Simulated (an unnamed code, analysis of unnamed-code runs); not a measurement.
# V_Br (site 2) in monolayer HgBr2: energy, spin and levels, part 2 of 3

We look for the structure, spin, formation energy and gap states of neutral V_Br (site 2) in monolayer HgBr2. Model: a cell of 36 host atoms with 1 Br taken out.

unnamed code; plane-wave PAW DFT, PBEsol and LDA; supercells relaxed in a periodic cell with vacuum, the primitive cell and the final single points with the Coulomb interaction cut along the normal.

So far, gap on the k-mesh (eV): step 4 (band edges against the vacuum level) 2.13.

**5. Relaxing the neutral defect**

Level of this step: plane-wave PAW DFT, PBEsol, fully periodic cell with vacuum; relaxation of a defect in a monolayer at fixed charge, a uniform background where charged; PAW set soft_1 (unnamed code).

Atoms start from random displacements, so no symmetry is imposed. The relaxation runs in a plain periodic cell, 17 Å high against 33 Å with the cut-off, with 14 Å between the perfect sheet and its image; that is cheaper, but a defect with a dipole feels the field of its images there. The electron count is odd, and the moment is held at 1 μB.

q0_M1.relax/input.yaml

```yaml
crystal:
  lattice:
    - [13.96616944, 0.0, 0.0]
    - [-6.98308472, 12.09505753, 0.0]
    - [0.0, 0.0, 17.0]
  atoms:
    - { symbol: Hg, position: [0.0, 0.0, 0.49996096] }
    - { symbol: Hg, position: [0.33333333, 0.16666667, 0.50000761] }
    - { symbol: Hg, position: [0.16666667, 0.33333333, 0.50004073] }
    - { symbol: Br, position: [0.16669548, 0.166713, 0.59237103] }
    - { symbol: Br, position: [-1.276e-05, 0.16661729, 0.40762897] }
    - { symbol: Br, position: [0.16663006, 0.50001276, 0.40762897] }
    - { symbol: Br, position: [0.333287, -1.752e-05, 0.59237103] }
    - { symbol: Br, position: [0.33338271, 0.33336994, 0.40762897] }
    - { symbol: Br, position: [0.50001752, 0.33330452, 0.59237103] }
    - { symbol: Hg, position: [0.0, 0.5, 0.49996096] }
    - { symbol: Hg, position: [0.33333333, 0.66666667, 0.50000761] }
    - { symbol: Hg, position: [0.16666667, 0.83333333, 0.50004073] }
    - { symbol: Br, position: [0.16669548, 0.666713, 0.59237103] }
    - { symbol: Br, position: [-1.276e-05, 0.66661729, 0.40762897] }
    - { symbol: Br, position: [0.16663006, 1.00001276, 0.40762897] }
    - { symbol: Br, position: [0.333287, 0.49998248, 0.59237103] }
    - { symbol: Br, position: [0.33338271, 0.83336994, 0.40762897] }
    - { symbol: Br, position: [0.50001752, 0.83330452, 0.59237103] }
    - { symbol: Hg, position: [0.5, 0.0, 0.49996096] }
    - { symbol: Hg, position: [0.83333333, 0.16666667, 0.50000761] }
    - { symbol: Hg, position: [0.66666667, 0.33333333, 0.50004073] }
    - { symbol: Br, position: [0.66669548, 0.166713, 0.59237103] }
    - { symbol: Br, position: [0.49998724, 0.16661729, 0.40762897] }
    - { symbol: Br, position: [0.833287, -1.752e-05, 0.59237103] }
    - { symbol: Br, position: [0.83338271, 0.33336994, 0.40762897] }
    - { symbol: Br, position: [1.00001752, 0.33330452, 0.59237103] }
    - { symbol: Hg, position: [0.5, 0.5, 0.49996096] }
    - { symbol: Hg, position: [0.83333333, 0.66666667, 0.50000761] }
    - { symbol: Hg, position: [0.66666667, 0.83333333, 0.50004073] }
    - { symbol: Br, position: [0.66669548, 0.666713, 0.59237103] }
    - { symbol: Br, position: [0.49998724, 0.66661729, 0.40762897] }
    - { symbol: Br, position: [0.66663006, 1.00001276, 0.40762897] }
    - { symbol: Br, position: [0.833287, 0.49998248, 0.59237103] }
    - { symbol: Br, position: [0.83338271, 0.83336994, 0.40762897] }
    - { symbol: Br, position: [1.00001752, 0.83330452, 0.59237103] }
basis:
  ecutwfc: 420
  xc_grid: 2
hamiltonian:
  xc: pbesol
  pseudopotentials: { kind: paw, paw: { folder: soft_1 }, xc_functional: pbe }
kpoints:
  mp_grid: { grid: [1, 1, 1] }
magnetization:
  spin_polarized: true
  initial_magnetization: 1
  spin_locking: { lock_magnetization: hard }
scf:
  occupations: { method: fixed }
  max_iter: 80
output:
  forces: true
relax:
  f_tol: 0.02
  max_steps: 80
  random_displacement: { amplitude: 0.08, seed: 6940 }
```

Started as:

```bash
dft run input.yaml --threads 32 --pin off --max-ram 84787MiB --backend cuda --events-out ev --progress --plain --runs-dir out --max-vram 78GiB
```

Numbers of over 12 decimals in the logs are rounded to 6 here.

Log:

```text
[... repeated set-up lines and file paths are left out, and long positions are rounded to six places ...]
[...]
Crystal: 35 atoms, lattice volume = 2871.668 Å³
Basis set: ecut = 420 eV, 56211 PW (Γ), exchange–correlation on 192×192×240 points (8 copies of the dense FFT grid, shifted against one another)
Bands: 242, of which v1, the nominal top of the filled ones, is band 201 counted from 1 (200 counted from 0)
Symmetry: 1 space group operations
k-points: 1
[...]
Starting moments: Σ|m| = 1 μB on 35 of 35 sites
[...]
SCF iter   1: F=—  HF=-226997.427848 eV  |F-HF|=—  |Δ(HF+E_count)|=         —  Δρ=8.24e-3 (↑8.19e-3 ↓8.24e-3)  dr2=1.90e1  dr2_m=1.08e-2  M=1.000 μB ∫|m|=1.005 μB  β_m=0.30  ethr=3.10e-3  ⟨swp⟩=5.0  Hψ=1518  notcnv=0  defer=76
[...]
spin=Collinear: Resta preconditioning applied to the charge; magnetization (m = ρ↑ − ρ↓) channel mixes plain (no charge-response kernel on spin).
SCF iter   2: F=—  HF=-226992.969293 eV  |F-HF|=—  |Δ(HF+E_count)|=    4.46e0  Δρ=4.60e-3 (↑4.51e-3 ↓4.60e-3)  dr2=4.28e0  dr2_m=7.69e-3  M=1.000 μB ∫|m|=1.012 μB  β_m=0.44  ethr=3.10e-3  ⟨swp⟩=3.0  Hψ=668  notcnv=0  defer=77
[...]
SCF iter   9: F=-226991.759533 eV  HF=-226991.759533 eV  |F-HF|=4.80e-7  |Δ(HF+E_count)|=   8.35e-7  Δρ=3.16e-6 (↑3.16e-6 ↓3.04e-6)  dr2=1.60e-6  dr2_m=3.94e-8  M=1.000 μB ∫|m|=1.059 μB  ethr=2.49e-9  ⟨swp⟩=4.0  Hψ=1523  notcnv=0
SCF 1 converged in 9 iterations: F = -226991.759533 eV  dr2 = 1.60e-6
[...]
relax step   1: F+E_penalty+E_count = -226991.75953272 eV  Δ(F+E_penalty+E_count) = +0.000e0 eV  max|allowed force component| = 6.291e-1 eV/Å  Δτ_max = 0.0000 Å  (9 SCF iters, dr2 threshold 1.00e-5 eV, accepted)
[...]
relax step   2: F+E_penalty+E_count = -226992.12957054 eV  Δ(F+E_penalty+E_count) = -3.700e-1 eV  max|allowed force component| = 2.862e-1 eV/Å  Δτ_max = 0.1952 Å  (7 SCF iters, dr2 threshold 2.47e-5 eV, accepted)
relax step   3: F+E_penalty+E_count = -226992.26586711 eV  Δ(F+E_penalty+E_count) = -1.363e-1 eV  max|allowed force component| = 6.985e-2 eV/Å  Δτ_max = 0.2000 Å  (8 SCF iters, dr2 threshold 5.12e-6 eV, accepted)
relax step   4: F+E_penalty+E_count = -226992.28812557 eV  Δ(F+E_penalty+E_count) = -2.226e-2 eV  max|allowed force component| = 5.704e-2 eV/Å  Δτ_max = 0.1500 Å  (9 SCF iters, accepted)
[...]
relax step   5: F+E_penalty+E_count = -226992.29197628 eV  Δ(F+E_penalty+E_count) = -3.851e-3 eV  max|allowed force component| = 1.856e-2 eV/Å  Δτ_max = 0.0349 Å  (8 SCF iters, accepted)
SCF converged after 8 iterations
[...]
atom   5  Br     0.00310736     0.00551912    -0.00412761
  atom   6  Br    -0.00476376    -0.00030740    -0.00524633
  atom   7  Br    -0.00657267    -0.00137181    -0.00526292
  atom   8  Br    -0.00045238    -0.01702245    -0.00657506
  atom   9  Br     0.00271005     0.00153221     0.00057220
  atom  10  Hg    -0.00287795    -0.00193411     0.00620881
  atom  11  Hg     0.00756819     0.00797344     0.00271713
  atom  12  Hg     0.00544747     0.01680635     0.00969149
  atom  13  Br    -0.00225431    -0.00141979    -0.00575124
  atom  14  Br     0.01057061    -0.01464703    -0.00687369
  atom  15  Br     0.00035703    -0.00502602    -0.00259087
  atom  16  Br    -0.00016299    -0.00322385     0.00045924
  atom  17  Br    -0.00466978    -0.00272173    -0.00409140
  atom  18  Br    -0.00267336    -0.00026080    -0.00200324
  atom  19  Hg     0.00611098    -0.00194937     0.00352734
  atom  20  Hg    -0.00326303    -0.01855710     0.00222162
  atom  21  Hg    -0.00505315     0.00100171     0.01483016
  atom  22  Br    -0.00353025     0.00275306    -0.00057515
  atom  23  Br    -0.00534274     0.00176884    -0.00186216
  atom  24  Br     0.00133233     0.00503563    -0.00284678
  atom  25  Br     0.00669920     0.01272554    -0.00906502
  atom  26  Br    -0.00324797     0.00530721    -0.00607450
  atom  27  Hg     0.00966191     0.01004402     0.00642499
  atom  28  Hg    -0.00520923    -0.00110538     0.01201923
  atom  29  Hg     0.00059859     0.00456182     0.00134297
  atom  30  Br    -0.00120366    -0.00461075     0.00622447
  atom  31  Br    -0.00573231     0.00008149     0.00025972
  atom  32  Br     0.00201433     0.00493208    -0.00192440
  atom  33  Br    -0.00129682     0.00225200    -0.00893946
  atom  34  Br     0.00197551     0.00098759     0.00336571
  atom  35  Br    -0.00075971    -0.00253902    -0.00044637
  max |Σ_I F_I| component: 3.96e-5 eV/Å
--- Relaxed structure (5 steps of the walk, 5 accepted, 0 SCFs on fresh bases) ---
  F+E_penalty+E_count = -226992.29197628 eV   max|allowed force component| = 1.856e-2 eV/Å
  atoms:
    - { symbol: Hg, position: [0.002813, 0.002530, 0.497525] }
    - { symbol: Hg, position: [0.333313, 0.167422, 0.494424] }
    - { symbol: Hg, position: [0.164463, 0.332761, 0.497577] }
    - { symbol: Br, position: [0.171105, 0.172484, 0.589605] }
    - { symbol: Br, position: [-0.000484, 0.164817, 0.403691] }
    - { symbol: Br, position: [0.170559, 0.499489, 0.403386] }
    - { symbol: Br, position: [0.338675, 0.005171, 0.586291] }
    - { symbol: Br, position: [0.340641, 0.339721, 0.409612] }
    - { symbol: Br, position: [0.503440, 0.337378, 0.590335] }
    - { symbol: Hg, position: [2.7271286275998285e-5, 0.500144, 0.491554] }
    - { symbol: Hg, position: [0.330619, 0.666278, 0.497675] }
    - { symbol: Hg, position: [0.168654, 0.834435, 0.493336] }
    - { symbol: Br, position: [0.159718, 0.667171, 0.587181] }
    - { symbol: Br, position: [-0.006402, 0.665581, 0.405814] }
    - { symbol: Br, position: [0.165815, 0.999128, 0.402762] }
    - { symbol: Br, position: [0.314670, 0.500331, 0.601164] }
    - { symbol: Br, position: [0.334571, 0.832161, 0.402099] }
    - { symbol: Br, position: [0.496604, 0.827817, 0.589962] }
    - { symbol: Hg, position: [0.499837, -0.002774, 0.495226] }
    - { symbol: Hg, position: [0.834182, 0.164479, 0.496427] }
    - { symbol: Hg, position: [0.666117, 0.314967, 0.512335] }
    - { symbol: Br, position: [0.666931, 0.148335, 0.597677] }
    - { symbol: Br, position: [0.506782, 0.173930, 0.406423] }
    - { symbol: Br, position: [0.834752, -0.003488, 0.589948] }
    - { symbol: Br, position: [0.829123, 0.332299, 0.405823] }
    - { symbol: Br, position: [0.995010, 0.334711, 0.587708] }
    - { symbol: Hg, position: [0.483299, 0.500521, 0.520319] }
    - { symbol: Hg, position: [0.849926, 0.684304, 0.515922] }
    - { symbol: Hg, position: [0.666163, 0.831954, 0.499977] }
    - { symbol: Br, position: [0.667384, 0.665498, 0.595413] }
    - { symbol: Br, position: [0.503111, 0.657398, 0.411925] }
    - { symbol: Br, position: [0.666412, 0.997255, 0.404798] }
    - { symbol: Br, position: [0.827177, 0.500032, 0.586552] }
    - { symbol: Br, position: [0.831090, 0.823150, 0.410202] }
    - { symbol: Br, position: [1.019457, 0.851696, 0.598207] }
```

Wall time 4.4 s (1 × NVIDIA GB200 with 32 threads of Arm Neoverse V2, shared host); peak memory 1.4 GiB; 18 s of CPU time.

In the next tables energies count from the displaced start, and moves from the positions in the input.

The steps of the relaxation:

```
step  energy less that of the first step (eV)  largest force component (eV/Å)
   1                                   0.0000                          0.6291
   2                                  -0.3700                          0.2862
   3                                  -0.5063                          0.0698
   4                                  -0.5286                          0.0570
   5                                  -0.5324                          0.0186
```

The atoms that moved most (Å, from the sites as typed, ahead of the random displacement, the mean shift of all atoms taken out):

```
atom      dx      dy      dz  length
Hg27  -0.240   0.010   0.353   0.427
Hg28   0.106   0.217   0.277   0.367
Hg21   0.118  -0.218   0.216   0.329
Br16  -0.265   0.008   0.156   0.308
Br35   0.140   0.226   0.106   0.286
Br22   0.129  -0.218   0.097   0.271
Br31   0.105  -0.108   0.080   0.170
Hg10  -0.004   0.005  -0.136   0.137
```

The relaxed structure:

```xyz
35
Lattice="13.9662 0.0000 0.0000 -6.9831 12.0951 0.0000 0.0000 0.0000 17.0000" Properties=species:S:1:pos:R:3
Hg    0.0216    0.0306    8.4580
Hg    3.4860    2.0250    8.4051
Hg   -0.0268    4.0248    8.4589
Br    1.1852    2.0862   10.0232
Br   -1.1577    1.9935    6.8627
Br   -1.1059    6.0414    6.8576
Br    4.6940    0.0625    9.9669
Br    2.3851    4.1089    6.9634
Br    4.6752    4.0806   10.0358
Hg   -3.4921    6.0492    8.3563
Hg   -0.0352    8.0587    8.4606
Hg   -3.4716   10.0926    8.3868
Br   -2.4282    8.0695    9.9821
Br   -4.7372    8.0502    6.8988
Br   -4.6611   12.0845    6.8469
Br    0.9009    6.0515   10.2197
Br   -1.1384   10.0650    6.8357
Br    1.1549   10.0125   10.0293
Hg    7.0002   -0.0335    8.4189
Hg   10.5017    1.9894    8.4393
Hg    7.1037    3.8096    8.7098
Br    8.2786    1.7942   10.1606
Br    5.8632    2.1037    6.9091
Br   11.6826   -0.0422   10.0291
Br    9.2592    4.0192    6.8989
Br   11.5592    4.0483    9.9911
Hg    3.2547    6.0538    8.8454
Hg    7.0917    8.2766    8.7706
Hg    3.4941   10.0625    8.4997
Br    4.6735    8.0493   10.1220
Br    2.4358    7.9513    7.0028
Br    2.3432   12.0619    6.8816
Br    8.0608    6.0479    9.9714
Br    5.8590    9.9560    6.9734
Br    8.2905   10.3014   10.1696
```

The atoms nearest to the centre after the run:

```
atom  distance (Å)
Hg21         3.135
Hg28         3.159
Hg27         3.201
Br33         3.779
 Br9         3.850
Br31         3.882
Br34         3.909
Br30         3.938
 Br8         3.943
Br23         3.944
Br14         3.955
Br25         3.994
```

With the common shift of the atoms taken out, the largest displacement is 0.43 Å, and the sheet with its defect is 0.24 Å thicker than the perfect one.

**6. Energies and states on the vacuum scale**

Single points with the cut-off give energies without the images along the normal, and levels against the vacuum; the images in the plane remain.

The cell differs from the one that the last finished run ended in (c 17.000 → 33.000 Å).

q0_M1.point.pbesol/input.yaml

```yaml
crystal:
  lattice:
    - [13.96616944, 0.0, 0.0]
    - [-6.98308472, 12.09505753, 0.0]
    - [0.0, 0.0, 33.0]
  atoms:
    - { symbol: Hg, position: [0.00281301, 0.0025298, 0.49872508] }
    - { symbol: Hg, position: [0.3333131, 0.16742151, 0.49712756] }
[... 6 atom lines left out ...]
    - { symbol: Br, position: [0.5034396, 0.33737765, 0.54653646] }
[... 11 atom lines left out ...]
    - { symbol: Hg, position: [0.66611703, 0.31496743, 0.50635464] }
[... 5 atom lines left out ...]
    - { symbol: Hg, position: [0.4832989, 0.50052077, 0.51046712] }
    - { symbol: Hg, position: [0.84992621, 0.6843038, 0.50820226] }
[... 2 atom lines left out ...]
    - { symbol: Br, position: [0.50311062, 0.65739787, 0.45462805] }
[... 1 atom line left out ...]
    - { symbol: Br, position: [0.82717656, 0.5000318, 0.54458739] }
[... 1 atom line left out ...]
    - { symbol: Br, position: [1.01945745, 0.85169574, 0.55059161] }
  periodic: [true, true, false]
basis:
  ecutwfc: 420
  xc_grid: 2
hamiltonian:
  xc: pbesol
  pseudopotentials: { kind: paw, paw: { folder: soft_1 }, xc_functional: pbe }
kpoints:
  mp_grid: { grid: [1, 1, 1] }
magnetization:
  spin_polarized: true
  initial_magnetization: 1
  spin_locking: { lock_magnetization: hard }
scf:
  occupations: { method: fixed }
  max_iter: 80
output:
  forces: true
  eigenvalues: true
  eigenstates: { localisation: true }
  populations: true
  band_densities: [{ bands: [v1, v1] }, { bands: [c1, c1] }]
  write_density: true
  write_potential: true
  volumetric_format: npy
checkpoint:
  write: "../q0_M1.point.pbesol.run"
  compress: false
  write_wavefunctions: false
  write_every: 100000
```

Log:

```text
[...]
Crystal: 35 atoms, lattice volume = 5574.414 Å³
Basis set: ecut = 420 eV, 109077 PW (Γ), exchange–correlation on 192×192×450 points (8 copies of the dense FFT grid, shifted against one another)
Bands: 242, of which v1, the nominal top of the filled ones, is band 201 counted from 1 (200 counted from 0)
[...]
k-points: 1
[...]
SCF iter   2: F=—  HF=-226993.060242 eV  |F-HF|=—  |Δ(HF+E_count)|=    4.81e0  Δρ=3.01e-3 (↑2.93e-3 ↓3.01e-3)  dr2=2.89e0  dr2_m=4.96e-3  M=1.000 μB ∫|m|=1.007 μB  β_m=0.40  ethr=3.10e-3  ⟨swp⟩=3.0  H [...]
[...]
SCF iter  12: F=—  HF=-226992.291892 eV  |F-HF|=—  |Δ(HF+E_count)|=   4.00e-8  Δρ=3.99e-7 (↑3.99e-7 ↓3.23e-7)  dr2=1.53e-8  dr2_m=3.96e-9  M=1.000 μB ∫|m|=1.054 μB  β_m=0.56  ethr=2.49e-11  ⟨swp⟩=52.5 [...]
SCF iter  13: F=—  HF=-226992.291892 eV  |F-HF|=—  |Δ(HF+E_count)|=   2.03e-8  Δρ=1.70e-7 (↑1.70e-7 ↓1.58e-7)  dr2=4.78e-9  dr2_m=8.43e-10  M=1.000 μB ∫|m|=1.054 μB  β_m=0.55  ethr=3.82e-12  ⟨swp⟩=12. [...]
[...]
SCF 1 converged in 14 iterations: F = -226992.291892 eV  dr2 = 5.81e-10
[...]
SCF converged after 14 iterations
[...]
--- Löwdin populations: 35 sites ---
[...]
spilling = 0.006018 (of n_electrons = 401.000000)
--- Band densities, each state counted as filled ---
[...]
```

Run time: 7.7 s. Hardware: 1 × NVIDIA GB200 with 32 threads; peak memory 2.5 GiB.

With the cut-off the largest force on the relaxed structure is 0.021 eV/Å, so the structure stays at rest.

[end of part 2 of 3]

[Logs are printed without paths, hosts, clocks, repeated set-up lines and the standing remarks that a program may print on its own settings, such as how far it seeks lower states.]

[Hosts, paths, dates, database ids (printed as entryN), source tags and the programs' standing remarks are cut or masked in the printed files.]

[Maps of the electrostatic potential energy from the unnamed code leave out the sawtooth potential of an applied field or a dipole correction, so their vacuum need not be flat.]
